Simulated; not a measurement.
# AlP (F-43m): G0W0 under other settings

Aim: change settings of a G0W0 run on AlP (F-43m) and see what moves.

Method: G0W0 on PBE, plane waves, PAW; PAW set soft_1.

## 1. Set-up

Symmetry: F-43m, No. 216, cubic system. The conventional cell has a = 5.473 Å, b = 5.473 Å, c = 5.473 Å, α = 90.00°, β = 90.00°, γ = 90.00°. Nearest to Al lie 4 P at 2.37 Å. P has 4 Al at 2.37 Å nearest. Farther neighbours are not listed.

The cell and positions are those that the Materials Project relaxed with its own functionals (PBE, PBE+U or r2SCAN), kept fixed.

## 2. The base run: 4×4×4 mesh, 122 empty bands, screening to 120 eV, PAW set soft_1 files

G0W0 replaces the xc potential by the self-energy, built once from these orbitals. Only a window of levels is corrected, while the sums run over the empty bands that the input names. This step takes PAW set soft_1 files.

input.yaml reads:

```yaml
crystal:
  lattice:
    - [0.0, 2.736483713, 2.736483713]
    - [2.736483713, 0.0, 2.736483713]
    - [2.736483713, 2.736483713, 0.0]
  atoms:
    - { symbol: Al, position: [0.0, 0.0, 0.0] }
    - { symbol: P, position: [0.75, 0.75, 0.75] }
kpoints:
  mp_grid: { grid: [4, 4, 4] }
hamiltonian:
  xc: pbe
  pseudopotentials: { kind: paw, paw: { folder: soft_1 } }
scf:
  occupations: { method: fixed }
gw:
  n_empty_bands: 122
  ecut_chi: 120
  qp_bands: [v2, c2]
  qp_kpoints: band_edges
  screening: { model: contour_deformation }
```

Launch:

```sh
> dft run input.yaml --threads 3 --pin off --max-ram 92160MiB --backend cuda --events-out ev --progress --plain --runs-dir out --devices 1 --max-vram 13GiB
```

Numbers of over 12 decimals in the logs are rounded to 6 here.

Output:

```text
GPUs: using 1 of 1 available (devices: 1).
Engine: dft, x86_64-unknown-linux-gnu
Pseudopotentials: kind: paw
Pseudopotential: Al, paw, valence charge 3, recommended cutoff 420 eV (normal), soft_1/Al.paw
Pseudopotential: P, paw, valence charge 5, recommended cutoff 420 eV (normal), soft_1/P.paw
Functional definition: PBE
  parameter kappa = 0.804
  parameter beta = 0.066725
  exchange = pbe_x(kappa = kappa, mu = beta*pi^2/3)
  correlation = pbe_c(beta = beta)
device memory: the entry about to start is reckoned to put 0.7 GiB on a device that reports 50.4 GiB free (of which the cap on the GPU budget leaves the run 13.0 GiB)
GPU FFT provider: cuFFT
GPU libraries: cuBLAS 13.8.2, cuFFT 12.4.0, cuSOLVER 12.3.4
Crystal: 2 atoms, lattice volume = 40.983 Å³
Basis set: ecut = 420 eV, 821 PW (Γ)
Bands: 8, of which v1, the nominal top of the filled ones, is band 4 counted from 1 (3 counted from 0)
Symmetry: 24 space group operations
Space group: F-43m (ITA 216), of the structure as read, at distance tolerance 3.4e-5 Å
k-points: 8 of 64 (time reversal used)
Non-local potential: Al, projectors of the file, l = 0: 2, l = 1: 2, l = 2: 1
Non-local potential: P, projectors of the file, l = 0: 2, l = 1: 2, l = 2: 1
PAW form: soft (Blöchl's): semilocal exchange-correlation on the pseudo side does not see the compensation charge
PAW one-centre angular grid: Al, 110 points (default); XC on 64 Gauss nodes
PAW one-centre angular grid: P, 110 points (default); XC on 64 Gauss nodes
Initial density: superposition of atomic densities (chi_scale 0.1, normalization cell, long waves kept (reshape's long-wave potential 0.00 eV rms))
Initial wavefunctions: pseudopotential atomic-orbital guess
GPU buffer pool allocated for 19683 grid points (all kernels)
GPU transforms: local potential and band sums: pruned to the plane-wave sphere, on 25×25×25
Functional: x = pbe(κ = 0.804, μ = 0.219515), c = pbe(β = 0.066725)
SCF iter   1: F=—  HF=-1294.643975 eV  |F-HF|=—  |Δ(HF+E_count)|=         —  Δρ=4.56e-2  dr2=1.13e0  ethr=3.10e-3  ⟨swp⟩=5.4  Hψ=480  notcnv=0  defer=11
preconditioner: auto → none  [insulator: Δε(μ)=2.162 eV  Ē_g=10.148 eV  n_scr=8 (ndim 8)  ℏωp=16.4 eV  f_vac=0.000  ε∞_Penn≈3.6]
SCF iter   2: F=—  HF=-1294.362185 eV  |F-HF|=—  |Δ(HF+E_count)|=   2.82e-1  Δρ=1.94e-2  dr2=1.09e-1  ethr=3.10e-3  ⟨swp⟩=3.0  Hψ=193  notcnv=0  defer=11
SCF iter   3: F=—  HF=-1294.347460 eV  |F-HF|=—  |Δ(HF+E_count)|=   1.47e-2  Δρ=6.46e-3  dr2=1.39e-2  ethr=1.37e-3  ⟨swp⟩=1.6  Hψ=73  notcnv=0  defer=12
SCF iter   4: F=—  HF=-1294.346418 eV  |F-HF|=—  |Δ(HF+E_count)|=   1.04e-3  Δρ=5.26e-4  dr2=9.27e-5  ethr=1.73e-4  ⟨swp⟩=3.0  Hψ=106  notcnv=0  defer=12
[...]
E_nonlocal   = 42.505278
  E_hartree    = 25.489700
  E_xc         = -110.981619
  E_vxc        = -90.631797  (∫ρ·V_xc dr)
  E_paw        = -1027.726114  (= ΣΔE_a)
  E_vpaw       = -11.254657  (= ΣTr[D̂ρ^β])
  E_aug_tail   = -0.000002  (compensation charges beyond the density's cutoff)
  E_ewald      = -236.719938
  E_smearing   = -0.000000  (= −TS)
  E_closure    = -0.000000  (closes the sum)
  Σ components = -1294.346462   (vs F -1294.346462, Δ=0.00e0)
--- Band table (eV; the first three rows and the last of 8) ---
  k-point 0: bands = ["-6.4592", "5.0029", "5.0029", "5.0029", "8.2445", "9.5315", "9.5315", "9.5315"]
  k-point 1: bands = ["-5.8062", "1.8365", "4.5622", "4.5622", "8.2891", "10.1172", "10.1172", "11.8879"]
  k-point 2: bands = ["-4.7927", "-0.5045", "4.2425", "4.2425", "7.7780", "9.7917", "9.7917", "13.2412"]
  k-point 7: bands = ["-4.0850", "0.0902", "1.8517", "2.2056", "9.3073", "10.8952", "11.1185", "11.3346"]
--- G₀W₀: contour deformation, 6 samples at zero and on the imaginary axis and 2 off it, 64 q-points, 122 empty bands' worth ---
  eigenvalues of the whole cell's RPA ε∞ on this k-mesh (on a slab, of 1 + 4πα/V) = 10.8105, 10.8105, 10.8105; static W/v taken at q = 0 is 0.092503
  bands read: the sum over 126 bands ends inside a degenerate multiplet in 5 slots, whose members it reads at an even weight; the widest, k=0: bands 125 to 127 (counted from 1) at 2/3 each
  gw.qp_kpoints: band_edges: 6 of 8 stored k-points solved, in 1 pass; an edge of the gap read off the rows below is read off those points alone
    valence top: of the k-points left out ik 5 came nearest to being solved in a further pass, in band 4 (counted from 1, as in the quasiparticle table): it holds the edge there only if its correction is more favourable than any solved in that band by at least 0.838 eV; those differ by 0.100 eV
    conduction bottom: of the k-points left out ik 5 came nearest to being solved in a further pass, in band 5 (counted from 1, as in the quasiparticle table): it holds the edge there only if its correction is more favourable than any solved in that band by at least 2.172 eV; those differ by 0.255 eV
    ik  band        ε_KS         Σx   Σc(E_QP)       V_xc       Z   E_QP_lin       E_QP  E_QP is
     0     3      5.0029   -16.0151     1.5692   -13.8092  0.7615     4.3620     4.3663  root
     0     4      5.0029   -16.0151     1.5692   -13.8092  0.7615     4.3620     4.3663  root
     0     5      8.2445    -8.4157    -4.3778   -13.1018  0.7744     8.5540     8.5529  root
     0     6      9.5315    -6.2765    -4.4811   -11.0852  0.7675     9.8607     9.8591  root
     1     3      4.5622   -15.9157     1.6859   -13.5770  0.7589     3.9046     3.9094  root
     1     4      4.5622   -15.9157     1.6859   -13.5770  0.7589     3.9046     3.9094  root
     1     5      8.2891    -7.1936    -4.2555   -11.7393  0.7766     8.5803     8.5794  root
     1     6     10.1172    -5.9864    -4.6498   -10.9508  0.7615    10.4335    10.4319  root
[...]
6     3      2.9103   -15.7255     2.2991   -12.6894  0.7436     2.1645     2.1735  root
     6     4      2.9103   -15.7255     2.2991   -12.6894  0.7436     2.1645     2.1735  root
     6     5      6.5740    -5.1774    -3.7872    -9.0179  0.7898     6.6272     6.6272  root
     6     6      7.4545    -6.0240    -3.9272   -10.1495  0.7857     7.6533     7.6529  root
[key lines of the parts left out:]
SCF converged after 6 iterations
Free energy (F): -1294.346462 eV
Fermi energy:    5.002941 eV
```

It took 13 s on 1 × NVIDIA H100 80GB HBM3 (shared by 6 runs) with 3 threads of AMD EPYC 7R13 (Zen 3), shared host; peak memory 1 GiB.

This step gave:

* bands summed: 126
* RPA ε∞ on this mesh (eigenvalues): 10.81, 10.81, 10.81
* plane waves in the screening matrix: 113
* q-points in the mesh: 64
* G0W0 gap on the mesh: 2.261 eV
* k of the valence top: 0, 0, 0
* k of the conduction bottom: 0, -0.5, -0.5
* starting gap on the mesh: 1.571 eV
* Z at the valence top: 0.7615
* Z at the conduction bottom: 0.7898
* least direct G0W0 gap on the computed points: 4.187 eV

The gap on the mesh goes from 1.57 eV to 2.26 eV, a correction of +0.69 eV. Between the two edge states, bare exchange in place of the xc potential would open the gap by 6.05 eV, and correlation takes back 5.36 eV.

## 3. Variant: all filled levels at the zone centre

input.yaml: that of step 2 with these lines changed.

```diff
@@ -16,6 +16,6 @@
 gw:
-  n_empty_bands: 122
-  ecut_chi: 120
-  qp_bands: [v2, c2]
-  qp_kpoints: band_edges
+  n_empty_bands: 93
+  ecut_chi: 100
+  qp_bands: [lowest, c2]
+  qp_kpoints: [[0, 0, 0]]
   screening: { model: contour_deformation }
```

Output:

```text
GPUs: using 1 of 1 available (devices: 1).
[...]
GPU FFT provider: cuFFT
GPU libraries: cuBLAS 13.8.2, cuFFT 12.4.0, cuSOLVER 12.3.4
Crystal: 2 atoms, lattice volume = 40.983 Å³
Basis set: ecut = 420 eV, 821 PW (Γ)
Bands: 8, of which v1, the nominal top of the filled ones, is band 4 counted from 1 (3 counted from 0)
Symmetry: 24 space group operations
[...]
k-points: 8 of 64 (time reversal used)
[...]
GPU buffer pool allocated for 19683 grid points (all kernels)
[...]
SCF iter   1: F=—  HF=-1294.643975 eV  |F-HF|=—  |Δ(HF+E_count)|=         —  Δρ=4.56e-2  dr2=1.13e0  ethr=3.10e-3  ⟨swp⟩=5.4  Hψ=480  notcnv=0  defer=11
[...]
SCF iter   6: F=-1294.346462 eV  HF=-1294.346462 eV  |F-HF|=2.97e-8  |Δ(HF+E_count)|=   1.06e-6  Δρ=1.64e-5  dr2=5.57e-8  ethr=1.25e-9  ⟨swp⟩=7.0  Hψ=490  notcnv=0
SCF 1 converged in 6 iterations: F = -1294.346462 eV  dr2 = 5.57e-8
[...]
NSCF: frozen V_eff on 8 k-points
[...]
G₀W₀ screening: q 1/8
[... further progress lines ...]
[...]
SCF converged after 6 iterations
Free energy (F): -1294.346462 eV
[...]
Internal energy: -1294.346462 eV  (E = F + TS)
E sigma→0 (E₀):  -1294.346462 eV
Fermi energy:    5.002941 eV
[...]
--- Band table (eV; the first three rows and the last of 8) ---
[...]
0     1     -6.4592   -20.2792     6.8239   -12.9480  0.6836    -6.9811    -6.9666  root
     0     2      5.0029   -16.0151     1.6446   -13.8092  0.7621     4.4384     4.4416  root
     0     3      5.0029   -16.0151     1.6446   -13.8092  0.7621     4.4384     4.4416  root
     0     4      5.0029   -16.0151     1.6446   -13.8092  0.7621     4.4384     4.4416  root
     0     5      8.2445    -8.4157    -4.3222   -13.1018  0.7748     8.6100     8.6084  root
     0     6      9.5315    -6.2765    -4.4381   -11.0852  0.7678     9.9041     9.9021  root
```

Run time: 8.2 s. Hardware: 1 × NVIDIA H100 80GB HBM3 (shared by 6 runs) with 3 threads; peak memory 1 GiB.

Absolute levels on the run's own zero. QP, by row:

| k index | band | KS (eV) | Sigma_x (eV) | Sigma_c (eV) | Vxc (eV) | Z | QP linearised (eV) | QP (eV) | source | doubts |
| --- | --- | --- | --- | --- | --- | --- | --- | --- | --- | --- |
| 0 | 1 | -6.459 | -20.28 | 6.824 | -12.95 | 0.6836 | -6.981 | -6.967 | root |  |
| 0 | 2 | 5.003 | -16.02 | 1.645 | -13.81 | 0.7621 | 4.438 | 4.442 | root |  |
| 0 | 3 | 5.003 | -16.02 | 1.645 | -13.81 | 0.7621 | 4.438 | 4.442 | root |  |
| 0 | 4 | 5.003 | -16.02 | 1.645 | -13.81 | 0.7621 | 4.438 | 4.442 | root |  |
| 0 | 5 | 8.245 | -8.416 | -4.322 | -13.1 | 0.7748 | 8.61 | 8.608 | root |  |
| 0 | 6 | 9.531 | -6.277 | -4.438 | -11.09 | 0.7678 | 9.904 | 9.902 | root |  |

Against the base:

| setting | base | variant |
| --- | --- | --- |
| empty bands | 122 | 93 |
| screening cutoff (eV) | 120 | 100 |
| levels asked | v2 to c2 | lowest to c2 |
| points asked | band edges | [[0, 0, 0]] |

## 4. Variant: larger pair-density box

input.yaml: that of step 3 with these lines changed.

```diff
@@ -18,4 +18,5 @@
   ecut_chi: 100
-  qp_bands: [lowest, c2]
-  qp_kpoints: [[0, 0, 0]]
+  qp_bands: [v2, c2]
+  qp_kpoints: band_edges
   screening: { model: contour_deformation }
+  ecutfock_ratio: 2
```

Output:

```text
GPUs: using 1 of 1 available (devices: 1).
[...]
GPU FFT provider: cuFFT
GPU libraries: cuBLAS 13.8.2, cuFFT 12.4.0, cuSOLVER 12.3.4
Crystal: 2 atoms, lattice volume = 40.983 Å³
Basis set: ecut = 420 eV, 821 PW (Γ)
Bands: 8, of which v1, the nominal top of the filled ones, is band 4 counted from 1 (3 counted from 0)
Symmetry: 24 space group operations
[...]
k-points: 8 of 64 (time reversal used)
[...]
GPU buffer pool allocated for 19683 grid points (all kernels)
[...]
SCF iter   1: F=—  HF=-1294.643975 eV  |F-HF|=—  |Δ(HF+E_count)|=         —  Δρ=4.56e-2  dr2=1.13e0  ethr=3.10e-3  ⟨swp⟩=5.4  Hψ=480  notcnv=0  defer=11
[...]
SCF iter   6: F=-1294.346462 eV  HF=-1294.346462 eV  |F-HF|=2.97e-8  |Δ(HF+E_count)|=   1.06e-6  Δρ=1.64e-5  dr2=5.57e-8  ethr=1.25e-9  ⟨swp⟩=7.0  Hψ=490  notcnv=0
SCF 1 converged in 6 iterations: F = -1294.346462 eV  dr2 = 5.57e-8
[...]
G₀W₀ screening: q 1/8
[... further progress lines ...]
[...]
SCF converged after 6 iterations
Free energy (F): -1294.346462 eV
[...]
Internal energy: -1294.346462 eV  (E = F + TS)
E sigma→0 (E₀):  -1294.346462 eV
Fermi energy:    5.002941 eV
[...]
--- Band table (eV; the first three rows and the last of 8) ---
[...]
0     3      5.0029   -16.0151     1.6446   -13.8092  0.7621     4.4384     4.4416  root
     0     4      5.0029   -16.0151     1.6446   -13.8092  0.7621     4.4384     4.4416  root
     0     5      8.2445    -8.4157    -4.3222   -13.1018  0.7748     8.6100     8.6084  root
     0     6      9.5315    -6.2765    -4.4381   -11.0852  0.7678     9.9041     9.9021  root
     1     3      4.5622   -15.9157     1.7569   -13.5770  0.7595     3.9766     3.9804  root
     1     4      4.5622   -15.9157     1.7569   -13.5770  0.7595     3.9766     3.9804  root
     1     5      8.2891    -7.1936    -4.2099   -11.7393  0.7769     8.6262     8.6249  root
     1     6     10.1172    -5.9864    -4.6062   -10.9508  0.7617    10.4776    10.4755  root
[...]
6     3      2.9103   -15.7255     2.3564   -12.6894  0.7440     2.2232     2.2307  root
     6     4      2.9103   -15.7255     2.3564   -12.6894  0.7440     2.2232     2.2307  root
     6     5      6.5740    -5.1774    -3.7570    -9.0179  0.7900     6.6575     6.6574  root
     6     6      7.4545    -6.0240    -3.8912   -10.1495  0.7860     7.6895     7.6889  root
```

Elapsed: 7.1 s, on 1 × NVIDIA H100 80GB HBM3 (shared by 6 runs) with 3 threads; peak memory 1 GiB.

The G0W0 gap on the mesh is 2.216 eV.

Against the base:

| setting | base | variant |
| --- | --- | --- |
| empty bands | 122 | 93 |
| screening cutoff (eV) | 120 | 100 |
| ecutfock ratio | - | 2 |

| quantity | variant | base |
| --- | --- | --- |
| starting gap on the mesh | 1.571 | 1.571 |
| G0W0 gap on the mesh | 2.216 | 2.261 |
| least direct G0W0 gap on the computed points | 4.167 | 4.187 |
| Z at the valence top | 0.762 | 0.761 |
| Z at the conduction bottom | 0.790 | 0.790 |

## 5. What came out

- base: 2.26 eV, 13 s
- all filled levels at the zone centre: direct gap at the listed points 4.17 eV, 8.2 s
- larger pair-density box: 2.22 eV, 7.1 s

In words: All filled levels at the zone centre: only the listed points were computed; the least direct gap there is 4.17 eV, with empty bands, screening cutoff, levels asked and points asked changed against the base. Larger pair-density box: the gap moves by −0.05 eV. The variant differs from the base in empty bands, screening cutoff and ecutfock ratio together, so the change can't be laid to one of them. All runs here use a coarse mesh and modest cutoffs; they test settings and are not final values. The 4×4×4 mesh is coarse for this cell (its supercell is 15 Å along the shortest edge). The RPA ε∞ on it, from the PBE start, is 10.81; such meshes misread the long-range screening, most where the gap is narrow.

[Paths, hosts, dates, memory and timing lines, banners, echoed tables and standing remarks are left out of the program output.]

[Logs are printed without paths, hosts, clocks, repeated set-up lines and the standing remarks that a program may print on its own settings, such as how far it seeks lower states.]

[Runs of the session that timed out or met a known fault of the program may be left out.]

[Cells called generated may have been cut or substituted from an entry of the Crystallography Open Database or the Materials Project.]

[Hosts, paths, dates, database ids (printed as entryN), source tags and the programs' standing remarks are cut or masked in the printed files.]
